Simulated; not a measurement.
**Y2Ni7: parallel and opposed starts**

A self-consistent run ends on one state, which hangs on the start. Several orders of Y2Ni7 are therefore started and their energies compared.

Main program and level: unnamed code; PBEsol; plane-wave spin-polarised DFT, collinear, default PAW files, self-consistent single point.

**1. Starting point**

The structure is trigonal, space group R-3m (No. 166). The conventional cell has a = 4.938 Å, b = 4.938 Å, c = 36.107 Å, α = 90.00°, β = 90.00°, γ = 120.00°. Nearest to Y lie 12 Ni at 2.86 to 3.07 Å. Nearest to Y lie 12 Ni at 2.82 to 3.11 Å. Nearest to Ni lie 9 Ni at 2.43 to 2.85 Å and 3 Y at 2.86 Å. Nearest to Ni lie 9 Ni at 2.44 to 2.85 Å and 3 Y at 2.86 Å. Nearest to Ni lie 7 Ni at 2.43 to 2.51 Å and 3 Y at 2.82 to 3.11 Å. Nearest to Ni lie 8 Ni at 2.44 to 2.47 Å and 4 Y at 3.07 Å. Farther neighbours are not listed.

As a file:

```xyz
18
Lattice="2.4689 1.4254 12.0356 -2.4689 1.4254 12.0356 0.0000 -2.8509 12.0356" Properties=species:S:1:pos:R:3 pbc="T T T"
Y     0.0000    0.0000    1.8211
Y     0.0000    0.0000   30.7933
Y     0.0000    0.0000   34.2858
Y     0.0000    0.0000    5.3136
Ni    0.0000    0.0000   10.0442
Ni    0.0000    0.0000   22.0878
Ni    1.2373   -0.7144   15.9940
Ni    0.0000    0.0000   14.0190
Ni    0.0000    1.4254   12.0356
Ni    1.2373    0.7144   20.1128
Ni    0.0000    0.0000   18.0534
Ni   -1.2373   -0.7144   15.9940
Ni    0.0000    0.0000   26.0626
Ni   -1.2373    0.7144   20.1128
Ni    0.0000    1.4287   15.9940
Ni    1.2345   -0.7127   12.0356
Ni   -1.2345   -0.7127   12.0356
Ni    0.0000   -1.4287   20.1128
```

**2. Run 1 (ferro ++++++++++++++)**

The first start has every moment pointing the same way.

File input.yaml:

```yaml
crystal:
  lattice:
    - [2.468942016, 1.4254443375, 12.0356145209]
    - [-2.468942016, 1.4254443375, 12.0356145209]
    - [0.0, -2.8508886751, 12.0356145209]
  atoms:
    - { symbol: "Y", position: [0.050436, 0.050436, 0.050436] }
    - { symbol: "Y", position: [0.852838, 0.852838, 0.852838] }
    - { symbol: "Y", position: [0.949564, 0.949564, 0.949564] }
    - { symbol: "Y", position: [0.147162, 0.147162, 0.147162] }
    - { symbol: Ni, position: [0.278181, 0.278181, 0.278181], spin: 1.0 }
    - { symbol: Ni, position: [0.611735, 0.611735, 0.611735], spin: 1.0 }
    - { symbol: Ni, position: [0.610012, 0.108866, 0.610012], spin: 1.0 }
    - { symbol: Ni, position: [0.388265, 0.388265, 0.388265], spin: 1.0 }
    - { symbol: Ni, position: [0.5, 0.5, 0.0], spin: 1.0 }
    - { symbol: Ni, position: [0.891134, 0.389988, 0.389988], spin: 1.0 }
    - { symbol: Ni, position: [0.5, 0.5, 0.5], spin: 1.0 }
    - { symbol: Ni, position: [0.108866, 0.610012, 0.610012], spin: 1.0 }
    - { symbol: Ni, position: [0.721819, 0.721819, 0.721819], spin: 1.0 }
    - { symbol: Ni, position: [0.389988, 0.891134, 0.389988], spin: 1.0 }
    - { symbol: Ni, position: [0.610012, 0.610012, 0.108866], spin: 1.0 }
    - { symbol: Ni, position: [0.5, 0.0, 0.5], spin: 1.0 }
    - { symbol: Ni, position: [0.0, 0.5, 0.5], spin: 1.0 }
    - { symbol: Ni, position: [0.389988, 0.389988, 0.891134], spin: 1.0 }
magnetization:
  spin_polarized: true
kpoints:
  mp_grid: { grid: [10, 10, 10] }
hamiltonian:
  xc: pbesol
scf:
  occupations: { method: fermi_dirac, width: 0.15 }
checkpoint:
  write: ground.run
  compress: false
  write_wavefunctions: false
  write_every: 100000
```

Run with:

```bash
$ dft run input.yaml --threads 32 --pin off --max-ram 143360MiB --backend cuda --events-out ev --progress --plain --runs-dir out
```

Numbers of over 12 decimals in the logs are rounded to 6 here.

Output:

```text
basis.fft_grid_basis auto: the FFT boxes are laid along the combinations [[1, 0, -1], [0, 1, -1], [0, 0, 1]] of the cell's own vectors, 4.938, 4.938 and 12.369 Å long. The dense box has 36×36×90 points. Along the cell's own vectors, as sized, it would have 90×90×90, 6.25 times as many. Of the 12 symmetry operations that the crystal satisfies within crystal.symmetry.tolerance (time reversal apart; of a slab, those tha [...]
band count auto-derived: 189 (N_el = 296.0; filled up to band 148; 186 by the electrons, moments and atoms)
Engine: dft, aarch64-unknown-linux-gnu
Pseudopotentials: kind: paw
Pseudopotential: Y, paw, valence charge 11, recommended cutoff 420 eV (normal), Y.paw
Pseudopotential: Ni, paw, valence charge 18, recommended cutoff 420 eV (normal), Ni.paw
Functional definition: PBEsol
  exchange = pbesol_x
  correlation = pbesol_c
concurrent solve slots: 30 of 32 are kept, ahead of what memory takes: no pass of the eigensolver takes more rounds on 30
[...]
Crystal: 18 atoms, lattice volume = 254.144 Å³
Basis set: ecut = 420 eV, 4961 PW (Γ), FFT grids on a1−a3, a2−a3, a3
Bands: 189, of which v1, the nominal top of the filled ones, is band 148 counted from 1 (147 counted from 0)
Symmetry: 12 space group operations
Space group: R-3m (ITA 166), of the structure as read, at distance tolerance 6.3e-5 Å
Magnetic group: BNS 166.97 (UNI 1327), of the structure as read, at distance tolerance 6.3e-5 Å
k-points: 116 of 1000
Non-local potential: Y, projectors of the file, l = 0: 3, l = 1: 2, l = 2: 2, l = 3: 1
Non-local potential: Ni, projectors of the file, l = 0: 3, l = 1: 2, l = 2: 3, l = 3: 1
PAW form: soft (Blöchl's): semilocal exchange-correlation on the pseudo side does not see the compensation charge
PAW frozen core: Y, regenerated for the run's functional, and the local potential with it (the file was generated under x = pbe(κ = 0.804, μ = 0.219515), c = pbe(β = 0.066725))
PAW frozen core: Ni, regenerated for the run's functional, and the local potential with it (the file was generated under x = pbe(κ = 0.804, μ = 0.219515), c = pbe(β = 0.066725))
PAW one-centre angular grid: Y, 590 points (default); XC on 64 Gauss nodes
PAW one-centre angular grid: Ni, 590 points (default); XC on 64 Gauss nodes
Initial density: superposition of atomic densities (chi_scale 0.1, normalization cell, long waves kept (reshape's long-wave potential 0.50 eV rms))
Starting moments: Σ|m| = 14 μB on 14 of 18 sites
Initial wavefunctions: pseudopotential atomic-orbital guess
[...]
Functional: x = pbesol(κ = 0.804, μ = 0.123457), c = pbesol(β = 0.046)
SCF iter   1: F=—  HF=-96467.112007 eV  |F-HF|=—  |Δ(HF+E_count)|=         —  Δρ=1.21e-1 (↑1.21e-1 ↓9.04e-2)  dr2=1.84e2  dr2_m=4.41e0  M=9.002 μB ∫|m|=10.204 μB  β_m=0.30  ethr=3.10e-3  ⟨swp⟩=5.0  Hψ=131229  notcnv=0  defer=1933
Mixer restart at iter 1: flushing history
preconditioner: auto → Kerker (q_TF=auto, 2.799 Å⁻¹)  [metal: Δε(μ)=0.000 eV  Ē_g=9.061 eV  σ=0.150 eV  W_gap=0.00  n_scr=94 (ndim 8)  ℏωp=30.9 eV  f_vac=0.000  D(μ)=25.85/eV (n_scr^D=346)]
spin=Collinear: Kerker preconditioning applied to the charge; magnetization (m = ρ↑ − ρ↓) channel mixes plain (no charge-response kernel on spin).
SCF iter   2: F=—  HF=-96444.052770 eV  |F-HF|=—  |Δ(HF+E_count)|=    2.31e1  Δρ=6.06e-2 (↑3.74e-2 ↓6.06e-2)  dr2=3.73e1  dr2_m=4.84e0  M=6.072 μB ∫|m|=7.378 μB  β_m=0.30  ethr=3.10e-3  ⟨swp⟩=3.0  Hψ=92631  notcnv=0  defer=2696
[...]
SCF iter  21: F=-96457.363417 eV  HF=-96457.363417 eV  |F-HF|=5.20e-8  |Δ(HF+E_count)|=   3.03e-9  Δρ=2.63e-6 (↑2.63e-6 ↓2.55e-6)  dr2=5.64e-8  dr2_m=1.54e-11  M=0.000 μB ∫|m|=0.000 μB  ethr=7.47e-12  ⟨swp⟩=1.7  Hψ=105544  notcnv=0
SCF 1 converged in 21 iterations: F = -96457.363417 eV  dr2 = 5.64e-8
  greatest PAW one-centre occupation: 1.001 electrons in one spin orbital (limit 2), on the Ni atom at site 7 (counted from 0), in its partial waves of l = 1
concurrent solve slots: 30 of 32 are kept, ahead of what memory takes: no pass of the eigensolver takes more rounds on 30
[...]
Starting moments: Σ|m| = 32 μB on 18 of 18 sites
[...]
SCF iter   1: F=—  HF=-96459.155783 eV  |F-HF|=—  |Δ(HF+E_count)|=         —  Δρ=1.63e-1 (↑1.43e-1 ↓1.63e-1)  dr2=4.54e2  dr2_m=2.51e1  M=15.998 μB ∫|m|=16.927 μB  β_m=0.30  ethr=3.10e-3  ⟨swp⟩=5.3  Hψ=132949  notcnv=0  defer=607
preconditioner: auto → Kerker (q_TF=auto, 2.799 Å⁻¹)  [metal: Δε(μ)=0.000 eV  Ē_g=9.437 eV  σ=0.150 eV  W_gap=0.00  n_scr=94 (ndim 8)  ℏωp=30.9 eV  f_vac=0.000  D(μ)=20.38/eV (n_scr^D=218)]
spin=Collinear: Kerker preconditioning applied to the charge; magnetization (m = ρ↑ − ρ↓) channel mixes plain (no charge-response kernel on spin).
SCF iter   2: F=—  HF=-96465.733755 eV  |F-HF|=—  |Δ(HF+E_count)|=    6.58e0  Δρ=2.55e-1 (↑1.14e-1 ↓2.55e-1)  dr2=2.12e2  dr2_m=3.85e1  M=8.833 μB ∫|m|=10.364 μB  β_m=0.30  ethr=3.10e-3  ⟨swp⟩=3.2  Hψ=113530  notcnv=0  defer=2786
[...]
SCF iter   9: F=—  HF=-96457.025391 eV  |F-HF|=—  |Δ(HF+E_count)|=   1.38e-1  Δρ=2.88e-2 (↑2.88e-2 ↓1.72e-2)  dr2=3.62e-1  dr2_m=1.20e0  M=4.334 μB ∫|m|=6.472 μB  β_m=0.30  ethr=2.52e-4  ⟨swp⟩=1.8  Hψ=51324  notcnv=0  defer=3118
Mixer restart at iter 9: flushing history
spin-set hold released at iteration 9 (site moments contracting): the magnetisation degrees of freedom join the quasi-Newton model from the next iteration; the mixer history was flushed
SCF iter  10: F=—  HF=-96457.098427 eV  |F-HF|=—  |Δ(HF+E_count)|=   7.30e-2  Δρ=2.17e-2 (↑2.00e-2 ↓2.17e-2)  dr2=1.44e-1  dr2_m=9.76e-1  M=3.894 μB ∫|m|=5.947 μB  β_m=0.65  ethr=1.22e-4  ⟨swp⟩=1.8  Hψ=55418  notcnv=0  defer=3094
SCF iter  11: F=—  HF=-96457.344041 eV  |F-HF|=—  |Δ(HF+E_count)|=   2.46e-1  Δρ=2.49e-2 (↑2.32e-2 ↓2.49e-2)  dr2=3.05e0  dr2_m=5.02e-1  M=3.338 μB ∫|m|=5.153 μB  β_m=0.54  ethr=4.88e-5  ⟨swp⟩=2.0  Hψ=81506  notcnv=0  defer=3077  recentre
SCF iter  12: F=—  HF=-96457.684947 eV  |F-HF|=—  |Δ(HF+E_count)|=   3.41e-1  Δρ=3.25e-2 (↑3.25e-2 ↓2.99e-2)  dr2=6.95e0  dr2_m=2.67e-1  M=3.053 μB ∫|m|=4.629 μB  β_m=0.48  ethr=4.88e-5  ⟨swp⟩=2.0  Hψ=83821  notcnv=0  defer=3099
SCF iter  13: F=—  HF=-96457.373706 eV  |F-HF|=—  |Δ(HF+E_count)|=   3.11e-1  Δρ=1.30e-2 (↑8.69e-3 ↓1.30e-2)  dr2=8.30e-1  dr2_m=4.95e-2  M=1.636 μB ∫|m|=2.768 μB  β_m=0.42  ethr=4.88e-5  ⟨swp⟩=2.1  Hψ=87403  notcnv=0  defer=3046
SCF iter  14: F=—  HF=-96457.345347 eV  |F-HF|=—  |Δ(HF+E_count)|=   2.84e-2  Δρ=9.01e-3 (↑2.66e-3 ↓9.01e-3)  dr2=2.92e-1  dr2_m=3.66e-2  M=1.391 μB ∫|m|=2.407 μB  β_m=0.54  ethr=4.88e-5  ⟨swp⟩=2.0  Hψ=70095  notcnv=0  defer=3032
[...]
iter 33 did not close the SCF: its close was put off for a magnetic moment that had not settled (scf_convergence_deferred on its scf_iter line)
SCF iter  33: F=-96457.363417 eV  HF=-96457.363417 eV  |F-HF|=8.35e-9  |Δ(HF+E_count)|=   7.23e-9  Δρ=1.27e-6 (↑7.75e-7 ↓1.27e-6)  dr2=1.05e-8  dr2_m=1.36e-9  M=-0.000 μB ∫|m|=0.000 μB  β_m=0.58  ethr=9.12e-12  ⟨swp⟩=1.0  Hψ=85457  notcnv=0
SCF iter  34: F=-96457.363417 eV  HF=-96457.363417 eV  |F-HF|=6.02e-8  |Δ(HF+E_count)|=   2.59e-9  Δρ=2.26e-6 (↑1.97e-6 ↓2.26e-6)  dr2=6.14e-8  dr2_m=2.64e-10  M=-0.000 μB ∫|m|=0.000 μB  ethr=3.54e-12  ⟨swp⟩=1.0  Hψ=102051  notcnv=0
SCF 2 converged in 34 iterations: F = -96457.363417 eV  dr2 = 6.14e-8
WARN: the starting moments were not kept: the SCF closed with an absolute magnetisation of 5.7e-5 μB, where they sum to 14 μB in size (14 sites). That is at most 0.1 of that sum. Measured as dr2_m measures the in/out step, that magnetisation stands 6.1e-10 eV from none, at or under the dr2_threshold of 1.0e-7 eV: it is no larger than a step whose dr2_m would equal this threshold. The system may hold no moment; this S [...]
SCF converged after 21 iterations
Magnetization: 0.0000 μB (148.0000 up, 148.0000 down)
Absolute magnetization: 0.0001 μB (∫|ρ↑−ρ↓|, with the PAW one-centre terms)
Spin contamination: 0.0000 ħ² per cell (⟨S²⟩ above its minimum at these occupations)
Per-site moments (μB) at R_I (Å): [(-6.706239681058172e-7, 1.177896), (-3.974512443534819e-7, 1.161768), (-6.706239679179617e-7, 1.177896), (-3.9745124410916663e-7, 1.161768), (3.5761938049976093e-6, 1.001258), (3.921940179148129e-6, 1.005500), (2.095796215252737e-6, 1.001258), (3.9219401793079175e-6, 1.005500), (6.117253407668624e-6, 1.007531), (2.095796215603915e-6, 1.001258), (4.241497837347263e-7, 1.033920), (2.0957962155418227e-6, 1.001258), (3.576193804647251e-6, 1.001258), (2.0957962154184095e-6, 1.001258), (2.0957962145483593e-6, 1.001258 [...]
Free energy (F): -96457.363417 eV
Harris-Foulkes:  -96457.363417 eV  (|F-HF|=5.20e-8)
Internal energy: -96455.942619 eV  (E = F + TS)
E sigma→0 (E₀):  -96456.653018 eV
Entropy (-TS):   -1.420798 eV (-78.933 meV/atom)
Fermi energy:    15.585586 eV
--- Per-component energies (eV) ---
  E_band       = -4753.275525
  E_kinetic    = 5197.171721
  E_local      = -61295.617339  (includes V_loc(G=0)·N_el)
  E_nonlocal   = 9117.027788
  E_hartree    = 26058.796704
  E_xc         = -1874.806174
  E_vxc        = -2330.219766  (∫ρ·V_xc dr)
  E_paw        = -33428.235554  (= ΣΔE_a)
  E_vpaw       = -7559.273922  (= ΣTr[D̂ρ^β])
  E_aug_tail   = 0.006968  (compensation charges beyond the density's cutoff)
  E_ewald      = -40233.643867
  E_core_change = 3.357135  (= ΣΔE_core)
  E_smearing   = -1.420798  (= −TS)
  E_closure    = 0.000000  (closes the sum)
  Σ components = -96457.363417   (vs F -96457.363417, Δ=0.00e0)
```

The job ended after 25 s (1 × NVIDIA GB200 with 32 threads of Arm Neoverse V2, shared host; peak memory 1.6 GiB; 6.9 min of CPU time).

The site moment vanishes on all atoms.

The run ends non-magnetic by the rule used here (no moment over 0.15 μB; the largest is 0.000).

**3. Order 2, typed as antiferro +−−+−++−−++−−+**

Now an order with opposed moments, at the same cutoff and smearing.

File input.yaml:

```yaml
crystal:
  lattice:
    - [2.468942016, 1.4254443375, 12.0356145209]
    - [-2.468942016, 1.4254443375, 12.0356145209]
    - [0.0, -2.8508886751, 12.0356145209]
  atoms:
    - { symbol: "Y", position: [0.050436, 0.050436, 0.050436] }
    - { symbol: "Y", position: [0.852838, 0.852838, 0.852838] }
    - { symbol: "Y", position: [0.949564, 0.949564, 0.949564] }
    - { symbol: "Y", position: [0.147162, 0.147162, 0.147162] }
    - { symbol: Ni, position: [0.278181, 0.278181, 0.278181], spin: 1.0 }
    - { symbol: Ni, position: [0.611735, 0.611735, 0.611735], spin: -1.0 }
    - { symbol: Ni, position: [0.610012, 0.108866, 0.610012], spin: -1.0 }
    - { symbol: Ni, position: [0.388265, 0.388265, 0.388265], spin: 1.0 }
    - { symbol: Ni, position: [0.5, 0.5, 0.0], spin: -1.0 }
    - { symbol: Ni, position: [0.891134, 0.389988, 0.389988], spin: 1.0 }
    - { symbol: Ni, position: [0.5, 0.5, 0.5], spin: 1.0 }
    - { symbol: Ni, position: [0.108866, 0.610012, 0.610012], spin: -1.0 }
    - { symbol: Ni, position: [0.721819, 0.721819, 0.721819], spin: -1.0 }
    - { symbol: Ni, position: [0.389988, 0.891134, 0.389988], spin: 1.0 }
    - { symbol: Ni, position: [0.610012, 0.610012, 0.108866], spin: 1.0 }
    - { symbol: Ni, position: [0.5, 0.0, 0.5], spin: -1.0 }
    - { symbol: Ni, position: [0.0, 0.5, 0.5], spin: -1.0 }
    - { symbol: Ni, position: [0.389988, 0.389988, 0.891134], spin: 1.0 }
magnetization:
  spin_polarized: true
kpoints:
  mp_grid: { grid: [10, 10, 10] }
hamiltonian:
  xc: pbesol
scf:
  occupations: { method: fermi_dirac, width: 0.15 }
checkpoint:
  write: ground.run
  compress: false
  write_wavefunctions: false
  write_every: 100000
```

Output:

```text
[...]
Crystal: 18 atoms, lattice volume = 254.144 Å³
Basis set: ecut = 420 eV, 4961 PW (Γ), FFT grids on a1−a3, a2−a3, a3
Bands: 189, of which v1, the nominal top of the filled ones, is band 148 counted from 1 (147 counted from 0)
Symmetry: 2 space group operations
[...]
k-points: 282 of 1000 (time reversal used)
[...]
Starting moments: Σ|m| = 14 μB on 14 of 18 sites
Starting magnetic order: compensated ferrimagnet; no operation exchanges its spin sublattices
[...]
SCF iter   1: F=—  HF=-96467.427592 eV  |F-HF|=—  |Δ(HF+E_count)|=         —  Δρ=1.33e-1 (↑1.33e-1 ↓9.95e-2)  dr2=1.77e2  dr2_m=1.01e1  M=-2.875 μB ∫|m|=6.460 μB  β_m=0.30  ethr=3.10e-3  ⟨swp⟩=4.7  Hψ=320682  notcnv=0  defer=6093
[...]
SCF iter   2: F=—  HF=-96444.202756 eV  |F-HF|=—  |Δ(HF+E_count)|=    2.32e1  Δρ=6.60e-2 (↑5.74e-2 ↓6.60e-2)  dr2=3.64e1  dr2_m=7.81e0  M=-2.485 μB ∫|m|=4.710 μB  β_m=0.32  ethr=3.10e-3  ⟨swp⟩=3.0  Hψ=225054  notcnv=0  defer=6665
[...]
SCF iter  24: F=-96457.363417 eV  HF=-96457.363417 eV  |F-HF|=4.55e-9  |Δ(HF+E_count)|=   4.61e-9  Δρ=8.29e-7 (↑8.29e-7 ↓7.33e-7)  dr2=5.69e-9  dr2_m=2.23e-11  M=0.000 μB ∫|m|=0.000 μB  ethr=6.51e-12  ⟨swp⟩=1.0  Hψ=253092  notcnv=0
SCF 1 converged in 24 iterations: F = -96457.363417 eV  dr2 = 5.69e-9
[...]
Starting moments: Σ|m| = 32 μB on 18 of 18 sites
[...]
SCF 2 converged in 62 iterations: F = -96457.363417 eV  dr2 = 8.46e-10
[...]
SCF converged after 24 iterations
[...]
```

The job ended after 2.7 min (1 × NVIDIA GB200 with 32 threads; peak memory 9.8 GiB; 59 min of CPU time).

The site moment vanishes on all atoms.

The run ends non-magnetic by the rule used here (no moment over 0.15 μB; the largest is 0.000).

**4. What came out**

```json
{"lowest state found": "non-magnetic", "starts that kept a moment": "0 of 2"}
```

None of the 2 starts keeps a moment, so these runs find no magnetism at this level; orders in larger cells may still exist. The runs' energies spread over under 0.001 meV an atom.

**Limits.** Only free energies at a smearing of 0.15 eV are compared; with states at the Fermi level the differences shift at zero width. Only the starts of this study were tried; further patterns, canted and longer-period orders are not in the ranking. The cell is a computed entry of a database, at its computed volume; whether it is the phase that this substance takes at low temperature was not checked, so the results belong to this structure alone.

[Logs and program files are shortened in this print: banners, set-up blocks, solver, clock and traceback lines can be left out without a mark of their own.]

[Logs are printed without paths, hosts, clocks, repeated set-up lines and the standing remarks that a program may print on its own settings, such as how far it seeks lower states.]

[Hosts, paths, dates, database ids (printed as entryN), source tags and the programs' standing remarks are cut or masked in the printed files.]

[Where a cell is said to come from a database of computed structures, the database is the Materials Project.]
